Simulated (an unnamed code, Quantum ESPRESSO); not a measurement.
# CeS (Fm-3m): phonons and their coupling to the electrons, part 3 of 4

Wanted: the coupling constant λ of CeS (Fm-3m) at ambient pressure.

Quantum ESPRESSO 7.5; DFT PBEsol, scalar-relativistic, plane waves, PseudoDojo norm-conserving, 4f in core pseudopotentials.

So far. Step 7 (Phonons on a q mesh): The acoustic modes at Γ come out as far as 7.0 cm⁻¹ from zero, where they should vanish, a small numerical error. Step 9 (Dispersion): All branches are real along the path. The relaxed cell has a = 5.794 Å (conventional setting).

## (10) Sums over the zone

Sums over the zone need many more wavevectors than were solved, so the interpolation is sampled on a dense mesh.

Contents of matdyn.in:

```
&INPUT
  asr    = 'crystal'
  flfrc  = 'x.fc'
  dos    = .true.
  fldos  = 'x.dos'
  nk1    = 13
  nk2    = 13
  nk3    = 13
  deltaE = 0.3
  la2F   = .true.
/
```

Started as:

```console
matdyn.x -in matdyn.in > matdyn.out
```

Numbers of over 12 decimals in the logs are rounded to 6 here.

The program printed:

```text
[banner, memory and clock lines left out]
Program MATDYN v.7.5

 mass for atomic type   1 not given; uses mass from file x.fc
 mass for atomic type   2 not given; uses mass from file x.fc
 Norm of the difference between old and new effective charges:    0.000000

 Norm of the difference between old and new force-constants:   7.74006e-05

     Message from routine matdyn:
     Z* not found in file x.fc, TO-LO splitting at q=0 will be absent!
 Norm of the difference between old and new effective charges:    0.000000

 Norm of the difference between old and new force-constants:   0.000270766

 Norm of the difference between old and new effective charges:    0.000000

 Norm of the difference between old and new force-constants:   0.000505629

 Norm of the difference between old and new effective charges:    0.000000

 Norm of the difference between old and new force-constants:   0.000458418

 Norm of the difference between old and new effective charges:    0.000000

 Norm of the difference between old and new force-constants:   0.000450676

 Norm of the difference between old and new effective charges:    0.000000

 Norm of the difference between old and new force-constants:   0.000457601

 Norm of the difference between old and new effective charges:    0.000000

 Norm of the difference between old and new force-constants:   0.00046931

 Norm of the difference between old and new effective charges:    0.000000

 Norm of the difference between old and new force-constants:   0.000485398

 Norm of the difference between old and new effective charges:    0.000000

 Norm of the difference between old and new force-constants:   0.000507438

 Norm of the difference between old and new effective charges:    0.000000

 Norm of the difference between old and new force-constants:   0.000536106

 Norm of the difference between old and new effective charges:    0.000000

 Norm of the difference between old and new force-constants:   0.000570924

Note: The following floating-point exceptions are signalling: IEEE_UNDERFLOW_FLAG
```

This step gave:

```
share of modes beyond 3i cm⁻¹ on the dense interpolated mesh : 0
electron-phonon coupling constant                            : 0.5479
logarithmic mean frequency weighted by the coupling          : 159.4 K
zero-point energy per atom                                   : 32.83 meV
heat capacity at 300 K                                       : 23.21 J/(mol atoms K)
vibrational entropy at 300 K                                 : 33.78 J/(mol atoms K)
```

The phonon density of states has structure finer than the step of the table below, so its rows give means over 10 cm⁻¹, whole bins alone (the curve runs from 0 to 274 cm⁻¹). Peaks (cm⁻¹: height): total 82.8: 0.0989, 106.2: 0.107, 264.6: 0.221, 270.0: 0.225; Ce 82.8: 0.0875, 106.2: 0.106, 261.0: 0.0236; S 264.6: 0.206, 270.0: 0.221.

Tetrahedra. Phonon density of states against wavenumber; means over each step; values in 1/cm⁻¹/cell:

```csv
wavenumber (cm⁻¹),total,Ce,S
10,6.8e-5,5.7e-5,1.2e-5
20,6.4e-4,5.2e-4,1.2e-4
30,0.00175,0.00144,3.1e-4
40,0.00353,0.00293,6.0e-4
50,0.00575,0.00480,9.4e-4
60,0.00917,0.00776,0.00142
70,0.0179,0.0154,0.00255
80,0.0656,0.0577,0.00791
90,0.0785,0.0721,0.00641
100,0.0887,0.0860,0.00271
110,0.0284,0.0282,2.8e-4
120,0,0,0
130,0,0,0
140,0,0,0
150,0,0,0
160,0,0,0
170,0,0,0
180,0,0,0
190,0,0,0
200,0,0,0
210,0,0,0
220,0,0,0
230,0,0,0
240,0,0,0
250,0.00221,3.1e-4,0.00190
260,0.154,0.0165,0.138
```

Harmonic thermodynamic functions per atom, summed over the density of states scaled to three modes an atom; melting is ignored. Thermodynamic functions:

```csv
T (K),F_vib (meV/atom),S (J/mol-atom/K),C_V (J/mol-atom/K)
0,32.83,0,0
50,32.22,4.031,7.81
100,28.09,11.87,15.09
200,8.74,24.71,21.35
300,-21.82,33.78,23.21
400,-60.5,40.57,23.94
500,-105.4,45.96,24.29
600,-155.4,50.4,24.48
700,-209.7,54.19,24.61
800,-267.6,57.48,24.68
900,-328.7,60.39,24.74
1000,-392.7,63,24.78
```

λ by broadening:

```csv
broadening (Ry),lambda,N(E_F) (states/spin/Ry/cell),ω_log (K)
0.005,0.5842,6.441,160.8
0.01,0.5887,6.384,159.5
0.015,0.5661,6.231,159.3
0.02,0.5479,6.11,159.4
0.025,0.5376,6.027,159.4
0.03,0.5307,5.961,159.5
0.035,0.5244,5.903,159.6
0.04,0.5182,5.851,159.8
0.045,0.512,5.803,160.1
0.05,0.506,5.759,160.5
```

The alpha^2 F has structure finer than the step of the table below, so its rows give means over 1 meV, whole bins alone (the curve runs from 0.019 to 34.1 meV). Peaks (meV: height): 10.2: 0.672, 13.0: 1.09, 32.2: 1.05, 32.8: 1.08, 33.5: 2.05.

Gaussian broadening 0.02 Ry. Table of alpha^2 F by phonon energy; means over each step:

```csv
phonon energy (meV),alpha^2 F
1,1.6e-5
2,3.3e-4
3,0.00172
4,0.00358
5,0.00687
6,0.00975
7,0.0133
8,0.0180
9,0.0656
10,0.439
11,0.498
12,0.673
13,0.799
14,0.00192
15,0
16,0
17,0
18,0
19,0
20,0
21,0
22,0
23,0
24,0
25,0
26,0
27,0
28,0
29,0
30,0
31,1.3e-4
32,0.482
33,0.935
```

At 300 K the heat capacity has reached 93 % of the Dulong-Petit value.

## (11) The same in the unnamed code

A second program on the same cell, potentials, cutoff and meshes tests the implementation of the phonon response, not its convergence. Its couplings are summed in its own way. Its k mesh is centred on Γ.

This step: DFT PBEsol, scalar-relativistic, plane waves, norm-conserving pseudopotentials, 4f in core (unnamed code).

Contents of input.yaml:

```yaml
crystal:
  lattice:
    - [-2.897218249, 0.0, 2.897218249]
    - [0.0, 2.897218249, 2.897218249]
    - [-2.897218249, 2.897218249, 0.0]
  atoms:
    - { symbol: Ce, position: [0.0, 0.0, 0.0] }
    - { symbol: S, position: [0.5, 0.5, 0.5] }
kpoints:
  mp_grid: { grid: [12, 12, 12] }
hamiltonian:
  xc: pbesol
  pseudopotentials:
    kind: nc
    paw: { Ce: "pseudopotentials/pbe/nc/lanthanide_3plus/Ce.nc.paw" }
    accuracy: standard
scf:
  occupations: { method: cold, width: 0.27211 }
output:
  eigenvalues: true
basis:
  ecutwfc: 544.228
phonons:
  method: dfpt
  qmesh: [4, 4, 4]
  temperatures: { t_max: 1000, t_step: 50 }
  qpath:
    path:
      - [[0.0, 0.0, 0.0], [0.0, 0.5, 0.5], [0.0, 0.625, 0.375]]
      - [[-0.375, 0.375, 0.0], [0.0, 0.0, 0.0], [0.0, 0.5, 0.0], [-0.25, 0.5, 0.25], [0.0, 0.5, 0.5]]
    npoints: 12
  electrical_resistivity: { temperatures: [77, 300], mesh: [24, 24, 24] }
```

Started as:

```console
dft run input.yaml --threads 4 --pin off --max-ram 8192MiB --backend cpu --events-out ev --progress --plain --runs-dir out
```

The program printed:

```text
Warning: basis.ecutwfc = 544.228 eV is below the records' recommended 707.496042 eV, and the density's cutoff is lower with it unless basis.ecutrho_ratio is high enough to keep the records' density cutoff: compare with a run at a higher cutoff
Warning: <dir> the record states the generating functional pbe (its physics header spells it `PBE`), which answers neither for hamiltonian.xc's functional nor for the pbesol family's — results may be inconsistent (PPs are generated against a specific XC)
Engine: dft, aarch64-unknown-linux-gnu
Pseudopotentials: kind: nc
Pseudopotential: Ce, nc, valence charge 11, recommended cutoff 653.07327 eV (normal), <dir>
Pseudopotential: S, nc, valence charge 6, recommended cutoff 707.496042 eV (normal), S.nc.paw (PseudoDojo's, or run here from an input of PseudoDojo's; its table is named by hamiltonian.pseudopotentials.accuracy)
Functional definition: PBEsol
  exchange = pbesol_x
  correlation = pbesol_c
Crystal: 2 atoms, lattice volume = 48.638 Å³
Basis set: ecut = 544.228 eV, 1411 PW (Γ), exchange–correlation on 64×64×64 points (8 copies of the dense FFT grid, shifted against one another)
Bands: 13, of which v1, the nominal top of the filled ones, is band 9 counted from 1 (8 counted from 0)
Symmetry: 48 space group operations
k-points: 72 of 1728
Non-local potential: Ce, projectors of the file, l = 0: 2, l = 1: 2, l = 2: 2, l = 3: 1
Non-local potential: S, projectors of the file, l = 0: 2, l = 1: 2, l = 2: 2
Initial density: superposition of atomic densities (chi_scale 0.1, normalization cell, long waves kept (reshape's long-wave potential 0.00 eV rms))
Initial wavefunctions: pseudopotential atomic-orbital guess
Functional: x = pbesol(κ = 0.804, μ = 0.123457), c = pbesol(β = 0.046)
SCF iter   1: F=—  HF=-1274.627078 eV  |F-HF|=—  |Δ(HF+E_count)|=         —  Δρ=2.31e-2  dr2=3.50e-1  ethr=3.10e-3  ⟨swp⟩=6.2  Hψ=12911  notcnv=0
automatic band count: the SCF goes on with 17 bands, as 13 were too few: they end inside the smearing window of the response
preconditioner: auto → Kerker (q_TF=auto, 2.290 Å⁻¹)  [metal: Δε(μ)=0.105 eV  Ē_g=16.097 eV  σ=0.272 eV  W_gap=0.26  n_scr=14 (ndim 8)  ℏωp=20.6 eV  f_vac=0.000  D(μ)=0.83/eV (n_scr^D=0)]
SCF iter   2: F=—  HF=-1274.544864 eV  |F-HF|=—  |Δ(HF+E_count)|=   8.22e-2  S|Δr|=    0.00e0  Δρ=1.12e-2  dr2=7.96e-2  ethr=2.06e-3  ⟨swp⟩=1.0  Hψ=1800  notcnv=0
SCF iter   3: F=—  HF=-1274.522479 eV  |F-HF|=—  |Δ(HF+E_count)|=   2.24e-2  S|Δr|=    0.00e0  Δρ=2.85e-3  dr2=6.39e-3  ethr=4.68e-4  ⟨swp⟩=2.3  Hψ=1371  notcnv=0
SCF iter   4: F=—  HF=-1274.520983 eV  |F-HF|=—  |Δ(HF+E_count)|=   1.50e-3  S|Δr|=    0.00e0  Δρ=5.89e-4  dr2=1.03e-4  ethr=3.76e-5  ⟨swp⟩=2.4  Hψ=1611  notcnv=0
SCF iter   5: F=—  HF=-1274.520977 eV  |F-HF|=—  |Δ(HF+E_count)|=   5.70e-6  S|Δr|=    0.00e0  Δρ=1.66e-4  dr2=9.98e-6  ethr=6.05e-7  ⟨swp⟩=2.1  Hψ=1630  notcnv=0
SCF iter   6: F=—  HF=-1274.520983 eV  |F-HF|=—  |Δ(HF+E_count)|=   5.53e-6  S|Δr|=    0.00e0  Δρ=2.05e-5  dr2=1.62e-7  ethr=5.87e-8  ⟨swp⟩=2.2  Hψ=1467  notcnv=0
SCF iter   7: F=—  HF=-1274.520983 eV  |F-HF|=—  |Δ(HF+E_count)|=   4.75e-8  S|Δr|=    0.00e0  Δρ=2.02e-6  dr2=1.40e-9  ethr=9.53e-10  ⟨swp⟩=2.4  Hψ=1733  notcnv=0  defer=66
SCF iter   8: F=—  HF=-1274.520983 eV  |F-HF|=—  |Δ(HF+E_count)|=   1.05e-9  S|Δr|=    0.00e0  Δρ=3.26e-7  dr2=6.01e-11  ethr=8.26e-12  ⟨swp⟩=2.5  Hψ=1631  notcnv=0  defer=66
SCF iter   9: F=-1274.520983 eV  HF=-1274.520983 eV  |F-HF|=2.27e-13  |Δ(HF+E_count)|=  1.48e-11  S|Δr|=    0.00e0  Δρ=3.10e-8  dr2=5.43e-13  ethr=1.00e-12  ⟨swp⟩=11.5  Hψ=6863  notcnv=0
SCF 1 converged in 9 iterations: F = -1274.520983 eV  dr2 = 5.43e-13
phonons: the bands overlap, so this run is a metal and interpolates without the dipole-dipole term. If the crystal is really an insulator or semiconductor, its LO-TO splitting is missing
NSCF: frozen V_eff on 72 k-points
NSCF: frozen V_eff on 163 k-points
DFPT response loops at q = (0, 0, 0) (fractional): preconditioner auto → Kerker (q_TF=auto, 2.290 Å⁻¹) (partly filled bands, converged f_vac=0.000); β = 1.00, the filter's whole step (`scf.mixing.beta` (0.50) is not read by the response loops under this deck's `scf.mixing.preconditioner`; to damp them name `kerker` or `kerker_dos`, under which they read `scf.mixing.beta`, and type it under 1.00, their step now; both keys bind the ground state too); Broyden in place of MSR1
NSCF: frozen V_eff on 1872 k-points
DFPT response loops at q = (0, 0, 0.25) (fractional): mixed as the last ones told, above
NSCF: frozen V_eff on 952 k-points
DFPT response loops at q = (0, 0, -0.5) (fractional): mixed as the last ones told, above
NSCF: frozen V_eff on 1020 k-points
DFPT response loops at q = (0, 0.25, 0.25) (fractional): mixed as the last ones told, above
NSCF: frozen V_eff on 3456 k-points
DFPT response loops at q = (0, 0.25, -0.5) (fractional): mixed as the last ones told, above
NSCF: frozen V_eff on 1872 k-points
DFPT response loops at q = (0, 0.25, -0.25) (fractional): mixed as the last ones told, above
NSCF: frozen V_eff on 560 k-points
DFPT response loops at q = (0, -0.5, -0.5) (fractional): mixed as the last ones told, above
NSCF: frozen V_eff on 1020 k-points
DFPT response loops at q = (0.25, -0.5, -0.25) (fractional): mixed as the last ones told, above
Bands: 17, of which v1, the nominal top of the filled ones, is band 9 counted from 1 (8 counted from 0)
SCF iter   1: F=—  HF=-1274.627078 eV  |F-HF|=—  |Δ(HF+E_count)|=         —  Δρ=2.31e-2  dr2=3.50e-1  ethr=3.10e-3  ⟨swp⟩=6.2  Hψ=7404  notcnv=0
SCF iter   2: F=—  HF=-1274.544864 eV  |F-HF|=—  |Δ(HF+E_count)|=   8.22e-2  S|Δr|=    0.00e0  Δρ=1.12e-2  dr2=7.96e-2  ethr=2.06e-3  ⟨swp⟩=1.0  Hψ=1800  notcnv=0
SCF iter   3: F=—  HF=-1274.522479 eV  |F-HF|=—  |Δ(HF+E_count)|=   2.24e-2  S|Δr|=    0.00e0  Δρ=2.85e-3  dr2=6.39e-3  ethr=4.68e-4  ⟨swp⟩=2.3  Hψ=1371  notcnv=0
SCF iter   4: F=—  HF=-1274.520983 eV  |F-HF|=—  |Δ(HF+E_count)|=   1.50e-3  S|Δr|=    0.00e0  Δρ=5.89e-4  dr2=1.03e-4  ethr=3.76e-5  ⟨swp⟩=2.4  Hψ=1611  notcnv=0
SCF iter   5: F=—  HF=-1274.520977 eV  |F-HF|=—  |Δ(HF+E_count)|=   5.70e-6  S|Δr|=    0.00e0  Δρ=1.66e-4  dr2=9.98e-6  ethr=6.05e-7  ⟨swp⟩=2.1  Hψ=1630  notcnv=0
SCF iter   6: F=—  HF=-1274.520983 eV  |F-HF|=—  |Δ(HF+E_count)|=   5.53e-6  S|Δr|=    0.00e0  Δρ=2.05e-5  dr2=1.62e-7  ethr=5.87e-8  ⟨swp⟩=2.2  Hψ=1467  notcnv=0
SCF iter   7: F=—  HF=-1274.520983 eV  |F-HF|=—  |Δ(HF+E_count)|=   4.75e-8  S|Δr|=    0.00e0  Δρ=2.02e-6  dr2=1.40e-9  ethr=9.53e-10  ⟨swp⟩=2.4  Hψ=1733  notcnv=0  defer=66
[...]
NSCF: frozen V_eff on 145 k-points
[...]
SCF converged after 9 iterations
Stability not checked: this state was not tested for a lower state beside it, because cold or Methfessel-Paxton smearing, or corrected tetrahedra, fill the levels in a way that the test cannot read (fill_not_monotonic; see scf.lower_state_search)
Free energy (F): -1274.520983 eV
Harris-Foulkes:  -1274.520983 eV  (|F-HF|=2.27e-13)
Internal energy: -1274.521302 eV  (E = F + TS)
E sigma→0 (E₀):  -1274.521089 eV
Entropy (-TS):   0.000320 eV (0.160 meV/atom)
Fermi energy:    12.076389 eV
Step filling:    the computed levels leave a gap of 0.0128 eV = 0.0 smearing widths at the electron count; against every level under it full and every level over it empty, smearing changes F+E_penalty+E_count by +1.066 meV and its σ→0 estimate by +0.959 meV
--- Per-component energies (eV) ---
  E_band       = -29.028139
  E_kinetic    = 333.301722
  E_local      = -453.973634  (includes V_loc(G=0)·N_el)
  E_nonlocal   = 106.672570
  E_hartree    = 119.805025
  E_xc         = -307.184302
  E_vxc        = -254.638834  (∫ρ·V_xc dr)
  E_ewald      = -1073.142683
  E_smearing   = 0.000320  (= −TS)
  E_closure    = 0.000000  (closes the sum)
  Σ components = -1274.520983   (vs F -1274.520983, Δ=0.00e0)
--- Band table (eV; the first three rows and the last of 72) ---
  k-point 0: bands = [... 5 lower, 9.0063, 9.0063, 9.0063, 11.8906, 11.8906, 11.8906, 12.8335, 12.8335, ... 4 higher]
  k-point 1: bands = [... 5 lower, 8.6719, 8.7859, 8.7859, 11.9778, 12.0317, 12.0317, 13.1821, 13.1821, ... 4 higher]
  k-point 2: bands = [... 5 lower, 7.9490, 8.3102, 8.3102, 12.1712, 12.4169, 12.4169, 14.0667, 14.0667, ... 4 higher]
  k-point 71: bands = [... 5 lower, 7.1535, 8.0137, 8.0137, 12.8250, 12.8250, 15.3961, 15.6287, 16.1716, ... 4 higher]
--- Phonons (Γ-DFPT): 2 representative perturbations + reference (Σ response iterations 8) ---
  ASR residual: 2.641e-5 → 0.000e0 eV/Å²; symmetrization residual: 4.188e-8 eV/Å²
  ASR residual per site (eV/Å²): 2.64e-5 1.35e-5
  Γ frequencies (cm⁻¹): 0.00 0.00 0.00 268.32 268.32 268.32
--- Phonons (arbitrary-q DFPT): 8 irreducible q on the 4×4×4 mesh ---
  q = [0.0000, 0.0000, 0.0000] (star 1, of the zone-centre solve; hermiticity 1.21e-8, symmetrization 8.10e-15): -0.00 0.00 0.00 268.32 268.32 268.32
  q = [0.0000, 0.0000, 0.2500] (star 8, 2 solved perturbations on 936 of 1728 k-point pairs; hermiticity 2.92e-10, symmetrization 4.39e-11, the responses' own estimated error 1.3e-7 eV/Å²): 77.89 77.89 95.20 268.09 270.17 270.17
  q = [0.0000, 0.0000, -0.5000] (star 4, 2 solved perturbations on 476 of 1728 k-point pairs; hermiticity 5.45e-10, symmetrization 2.72e-10, the responses' own estimated error 1.3e-7 eV/Å²): 93.31 108.63 108.63 262.06 262.06 272.42
  q = [0.0000, 0.2500, 0.2500] (star 6, 4 solved perturbations in 1608 linear systems a pass and spin channel, the states on 510 of 1728 k-point pairs; hermiticity 1.68e-9, symmetrization 8.45e-10, the responses' own estimated error 1.3e-7 eV/Å²): 53.94 53.94 107.25 260.87 260.87 273.80
  q = [0.0000, 0.2500, -0.5000] (star 24, 4 solved perturbations in 5328 linear systems a pass and spin channel, the states on 1728 of 1728 k-point pairs; hermiticity 3.12e-9, symmetrization 1.40e-9, the responses' own estimated error 1.3e-7 eV/Å²): 85.55 94.80 96.64 263.37 264.54 266.07
  q = [0.0000, 0.2500, -0.2500] (star 12, 4 solved perturbations in 2892 linear systems a pass and spin channel, the states on 936 of 1728 k-point pairs; hermiticity 1.37e-9, symmetrization 1.25e-9, the responses' own estimated error 1.6e-7 eV/Å²): 71.56 103.76 108.69 255.04 268.20 271.24
  q = [0.0000, -0.5000, -0.5000] (star 3, 4 solved perturbations in 886 linear systems a pass and spin channel, the states on 280 of 1728 k-point pairs; hermiticity 2.37e-9, symmetrization 2.43e-9, the responses' own estimated error 1.2e-7 eV/Å²): 79.26 79.26 88.44 259.35 259.35 261.57
  q = [0.2500, -0.5000, -0.2500] (star 6, 4 solved perturbations in 1544 linear systems a pass and spin channel, the states on 510 of 1728 k-point pairs; hermiticity 2.27e-9, symmetrization 1.93e-9, the responses' own estimated error 1.6e-7 eV/Å²): 85.84 85.84 93.94 257.06 257.06 267.66
  sum rule: each row above includes the acoustic sum rule's correction from the zone centre's row sums; it moved no ω² by more than (0.34 cm⁻¹)²
  mesh force constants: q→R imaginary residual 5.21e-18; ASR residual 2.641e-5 → 0.000e0 eV/Å²; symmetrization residual 8.882e-15 eV/Å²
  interpolated dispersion: 74 rows × 6 modes
  density of states and harmonic sums: on the 20×20×20 q-mesh, interpolated from the force constants of a 4×4×4 supercell (no non-analytic term)
  largest difference from the sums on the solved wave vectors: F 1.28e-2 eV, S 1.68e-5 and C_V 4.01e-6 eV/K
  zero-point energy: 0.065736 eV/cell   skipped modes (ω ≤ 0): 3   left out of the sums: 6.25e-5 of the cell's modes: C_V's classical limit lies that fraction below 3 k_B per atom; for a crystal, a wire or a layer, F and S can be off by more, and a phonons.interpolated_qmesh denser along its periods is the remedy for the sampling
--- Electrical resistivity: potentials and phonons of a 4×4×4 supercell ---
  scattering by harmonic phonons alone, with no dipole-dipole term; scattering by other electrons, impurities, surfaces and spin disorder is left out, and so is spin–orbit coupling
  the resistivity is that of a variational response, whose dependence on the energy is improved iteratively
  at the Fermi level of each mesh (of a tensor a third of its trace):
           mesh   spin    states/(eV spin)  plasma energy (eV)         λ      λ_tr    ħω_log (meV)
       24×24×24                     0.4586              6.5459    0.5557    0.7435          13.340
       12×12×12                     0.4630              6.4113    0.5569    0.7435          13.298
          6×6×6                     0.4502              5.5648    0.5449    0.6698          13.607
  resistivity on the deck's mesh, µΩ·cm:
     T (K)       trace/3  mesh converged            xx            yy            zz    lowest order   relaxation time
     77.00      3.4349e0              no      3.4349e0      3.4349e0      3.4349e0        3.7266e0          2.6931e0
    300.00      1.9739e1              no      1.9739e1      1.9739e1      1.9739e1        2.0235e1          1.5736e1
  mean free path at 77 K (of a tensor a third of its trace): 36.2 nm by what each carries, 33.0 by the Fermi surface alone
  Hall coefficient in a weak field at 77 K (a third of the trace): -2.869e-10 m³/C (as a tensor it moves by 0.9 % between the two finest meshes); by each state's relaxation time: -2.756e-10 m³/C; by a constant relaxation time: -2.598e-10 m³/C
  mean free path at 300 K (of a tensor a third of its trace): 5.96 nm by what each carries, 5.74 by the Fermi surface alone
  Hall coefficient in a weak field at 300 K (a third of the trace): -2.803e-10 m³/C (as a tensor it moves by 1.1 % between the two finest meshes); by each state's relaxation time: -2.691e-10 m³/C; by a constant relaxation time: -2.607e-10 m³/C
  the resistivity times a path that all electrons share, by the Fermi surface of the deck's mesh alone (a third of the trace): 1.133e-15 Ω·m²
  not converged in the mesh (the resistivity at 77 K by 4.43 %; the resistivity at 300 K by 5.74 %): between neighbouring meshes, the two finest first, λ moves by 0.21 % and 2.15 %, λ_tr by 0.00 % and 9.90 % and the resistivity by up to 5.74 % and 15.44 %; an estimate, no bound, puts it up to 5.3e-7 % above the Boltzmann equation's exact value after up to 4 iterations (at most 30 are made, fewer where the estimate is under 1.0e-6 % of each spin channel's own resistivity)
  vibrations of 64 cells: unjudged by the run; compare a larger repeat
  the changes of the potential over all sites missed a rigid shift's by 0.00 % (the site terms' by 0.00 %)
  at the force constants' own smearing the fine mesh and the k-points of their solves give squared frequencies that differ by 11.6 % of the larger at the most, at (0, 0, -0.5)
```

It took 9.1 min on 4 threads; peak memory 6.2 GiB.

Read from the output:

- sum-rule residual before enforcement: 2.64e-5 eV/Å²
- mean frequency: 176.7 cm⁻¹
- logarithmic mean frequency: 151.7 cm⁻¹
- electron-phonon coupling constant: 0.5557
- logarithmic mean frequency weighted by the coupling: 154.8 K
- highest optical zone-centre mode (no LO-TO term): 268.3 cm⁻¹
- lowest optical zone-centre mode: 268.3 cm⁻¹
- lowest mode on the q mesh (acoustic ones at the zone centre apart): 53.94 cm⁻¹
- zero-point energy per atom: 32.87 meV
- heat capacity at 300 K: 23.2 J/(mol atoms K)
- vibrational entropy at 300 K: 33.79 J/(mol atoms K)

(Continued in part 4 of 4.)

[Host names and launcher messages were left out of these logs when they were recorded.]

[Logs are printed without paths, hosts, clocks, repeated set-up lines and the standing remarks that a program may print on its own settings, such as how far it seeks lower states.]

[Hosts, paths, dates, database ids (printed as entryN), source tags and the programs' standing remarks are cut or masked in the printed files.]
